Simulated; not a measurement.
# MnIr: which magnetic order is lowest, part 2 of 2

Wanted: the moments of MnIr and the energy of each order that was tried.

Plane-wave spin-polarised DFT; first run at PBEsol; each input names its own settings.

So far, largest site moment (μB): step 2 (run 1 (ferro +)) 1.70; step 3 (start 2: antiferro q=(1/2,1/2,1/2) +−) 2.41; step 4 (start 3: antiferro q=(1/2,1/2,0) +−) 2.80.

## Step 5: Order 4, typed as antiferro q=(0,1/2,1/2) +−

Level of this step: PBEsol; plane-wave spin-polarised DFT, collinear, PAW, self-consistent single point; PAW set soft_1.

A self-consistent run from these starting moments shows which magnetic state they lead to.

This order needs a doubled cell of 4 atoms.

This run holds the same structure in another cell (a 5.452 → 2.726 Å, b 3.855 → 5.452 Å, c 3.643 → 4.550 Å, α 90.0 → 53.2°, γ 45.0 → 90.0°).

File input.yaml:

```yaml
crystal:
  lattice:
    - [2.7258966415, 0.0, 0.0]
    - [0.0, 5.451793283, 0.0]
    - [0.0, 2.7258966415, 3.643]
  atoms:
    - { symbol: Mn, position: [0.5, 0.0, 0.5], spin: 3.5 }
    - { symbol: Mn, position: [0.5, 0.5, 0.5], spin: -3.5 }
    - { symbol: Ir, position: [0.0, 0.0, 0.0] }
    - { symbol: Ir, position: [0.0, 0.5, 0.0] }
magnetization:
  spin_polarized: true
kpoints:
  mp_grid: { grid: [14, 11, 11] }
hamiltonian:
  xc: pbesol
  pseudopotentials: { kind: paw, paw: { folder: soft_1 }, xc_functional: pbe }
scf:
  occupations: { method: fermi_dirac, width: 0.1 }
  lower_state_search: "off"
checkpoint:
  write: ground.run
  compress: false
  write_wavefunctions: false
  write_every: 100000
```

Launch:

```console
dft run input.yaml --threads 4 --pin off --max-ram 8192MiB --backend cpu --events-out ev --progress --plain --runs-dir out
```

Numbers of over 12 decimals in the logs are rounded to 6 here.

The program printed:

```text
[...]
Crystal: 4 atoms, lattice volume = 54.139 Å³
Basis set: ecut = 420 eV, 1065 PW (Γ)
Bands: 43, of which v1, the nominal top of the filled ones, is band 32 counted from 1 (31 counted from 0)
Symmetry: 8 space group operations
[...]
k-points: 288 of 1694
[...]
Starting moments: Σ|m| = 7 μB on 2 of 4 sites
[...]
Absolute magnetization: 5.8067 μB (∫|ρ↑−ρ↓|, with the PAW one-centre terms)
[...]
Per-site moments (μB) at R_I (Å): [(2.648403, 1.093951), (-2.648403, 1.093951), (1.1814050265344478e-16, 1.093951), (-1.1814050265344478e-16, 1.093951)]
Free energy (F): -31339.027261 eV
[...]
Internal energy: -31338.896161 eV  (E = F + TS)
E sigma→0 (E₀):  -31338.961711 eV
Entropy (-TS):   -0.131100 eV (-32.775 meV/atom)
Fermi energy:    21.074306 eV
[...]
[key lines of the parts left out:]
SCF converged after 11 iterations
Magnetization: 0.0000 μB (32.0000 up, 32.0000 down)
```

Run time: 9.5 s. Hardware: 4 threads of Arm Neoverse V2, shared host; peak memory 0.94 GiB; 37 s of CPU time.

The run ends antiferromagnetic, with moments up to 2.65 μB, 66.9 meV an atom below the first run in free energy.

## Step 6: Start 5: antiferro q=(0,0,1/2) +−

This order needs a doubled cell of 4 atoms.

This run holds the same structure in another cell (b 5.452 → 2.726 Å, c 4.550 → 7.286 Å, α 53.2 → 90.0°).

input.yaml, the sections that differ from step 5:

```yaml
crystal:
  lattice:
    - [2.7258966415, 0.0, 0.0]
    - [0.0, 2.7258966415, 0.0]
    - [0.0, 0.0, 7.286]
  atoms:
    - { symbol: Mn, position: [0.5, 0.5, 0.25], spin: 3.5 }
    - { symbol: Mn, position: [0.5, 0.5, 0.75], spin: -3.5 }
    - { symbol: Ir, position: [0.0, 0.0, 0.0] }
    - { symbol: Ir, position: [0.0, 0.0, 0.5] }
kpoints:
  mp_grid: { grid: [14, 14, 6] }
# magnetization, hamiltonian, scf, checkpoint: as in step 5
```

The program printed:

```text
[...]
Crystal: 4 atoms, lattice volume = 54.139 Å³
Basis set: ecut = 420 eV, 1077 PW (Γ)
Bands: 43, of which v1, the nominal top of the filled ones, is band 32 counted from 1 (31 counted from 0)
Symmetry: 16 space group operations
[...]
k-points: 144 of 1176
[...]
Starting moments: Σ|m| = 7 μB on 2 of 4 sites
[...]
Absolute magnetization: 4.6094 μB (∫|ρ↑−ρ↓|, with the PAW one-centre terms)
[...]
Per-site moments (μB) at R_I (Å): [(2.106145, 1.093951), (-2.106145, 1.093951), (4.694918870802232e-16, 1.093951), (-4.881665197258503e-16, 1.093951)]
Free energy (F): -31338.786357 eV
[...]
Internal energy: -31338.606547 eV  (E = F + TS)
E sigma→0 (E₀):  -31338.696452 eV
Entropy (-TS):   -0.179810 eV (-44.952 meV/atom)
Fermi energy:    20.945774 eV
[...]
[key lines of the parts left out:]
SCF converged after 13 iterations
Magnetization: 0.0000 μB (32.0000 up, 32.0000 down)
```

The job ended after 5.2 s (4 threads; peak memory 0.64 GiB; 20 s of CPU time).

The run ends antiferromagnetic, with moments up to 2.11 μB, 6.65 meV an atom below the first run in free energy.

## Step 7: The states side by side

Lowest of the starts tried; no proof of the ground state. Ranking, by row:

| typed order | final state | order kept | energy over the lowest (meV an atom) | energy (meV a magnetic atom) | largest moment (μB) | net moment (μB a cell) | atoms |
| --- | --- | --- | --- | --- | --- | --- | --- |
| antiferro q=(1/2,1/2,0) +- | antiferromagnetic | yes | 0 | 0 | 2.796 | 0 | 4 |
| antiferro q=(1/2,1/2,1/2) +- | antiferromagnetic | yes | 97.71 | 195.4 | 2.407 | 0 | 4 |
| antiferro q=(0,1/2,1/2) +- | antiferromagnetic | yes | 127.8 | 255.6 | 2.648 | 0 | 4 |
| antiferro q=(0,0,1/2) +- | antiferromagnetic | yes | 188 | 376 | 2.106 | 0 | 4 |
| ferro + | ferromagnetic | yes | 194.7 | 389.3 | 1.697 | 1.58 | 2 |

## Step 8: Do the couplings give these energies?

Couplings from a run on the lowest state (constrained moments), the nearest shells, then any above a tenth of the largest J:

| pair | distance (Å) | mean J (meV) | range within the shell (meV) |
| --- | --- | --- | --- |
| Mn–Mn | 2.73 | -27.8 | 0 |
| Mn–Mn | 3.64 | 7.54 | 0 |
| Mn–Mn | 3.85 | 1.99 | 0 |
| Mn–Mn | 4.55 | -5.87 | 0 |
| Mn–Mn | 5.30 | 6.27 | 0 |
| Mn–Mn | 5.45 | -1.90 | 0 |
| Mn–Mn | 6.10 | -0.614 | 0 |
| Mn–Mn | 6.56 | -0.380 | 0 |

With E = −Σ J e·e over ordered pairs, summed pair by pair out to 10.95 Å, the orders cost (meV a magnetic atom):

| typed order | self-consistent | from the couplings |
| --- | --- | --- |
| antiferro q=(1/2,1/2,0) +- | 0.0 | 0.0 |
| antiferro q=(1/2,1/2,1/2) +- | 195.4 | 208.1 |
| antiferro q=(0,1/2,1/2) +- | 255.6 | 196.3 |
| antiferro q=(0,0,1/2) +- | 376.0 | 343.5 |
| ferro + | 389.3 | 322.2 |

## Step 9: What came out

```
lowest state found                : antiferromagnetic (typed antiferro q=(1/2,1/2,0) +−)
largest site moment in that state : 2.80 μB
net moment a cell in that state   : 0 μB
next state                        : antiferromagnetic, 195 meV a magnetic atom higher
```

Of the runs that finished, the antiferromagnetic state from the start «antiferro q=(1/2,1/2,0) +−» lies lowest, with moments up to 2.80 μB, 195 meV a magnetic atom below the next, another antiferromagnetic state. The couplings rank the orders otherwise than the self-consistent runs; why was not tested.

To bear in mind: The k meshes of the cells are not all equivalent, which blurs small differences. Only free energies at a smearing of 0.1 eV are compared; with states at the Fermi level the differences shift at zero width. Only 5 distinct collinear end states were compared; further patterns, canted and longer-period orders are not in the ranking. The cell is a database entry; whether it is the phase that this substance takes at low temperature was not checked, so the results belong to this structure alone. The program's own search for lower states was off in the run that this rests on.

[Logs and program files are shortened in this print: banners, set-up blocks, solver, clock and traceback lines can be left out without a mark of their own.]

[Logs are printed without paths, hosts, clocks, repeated set-up lines and the standing remarks that a program may print on its own settings, such as how far it seeks lower states.]

[Hosts, paths, dates, database ids (printed as entryN), source tags and the programs' standing remarks are cut or masked in the printed files.]

[Where a cell is said to come from a database of computed structures, the database is the Materials Project.]
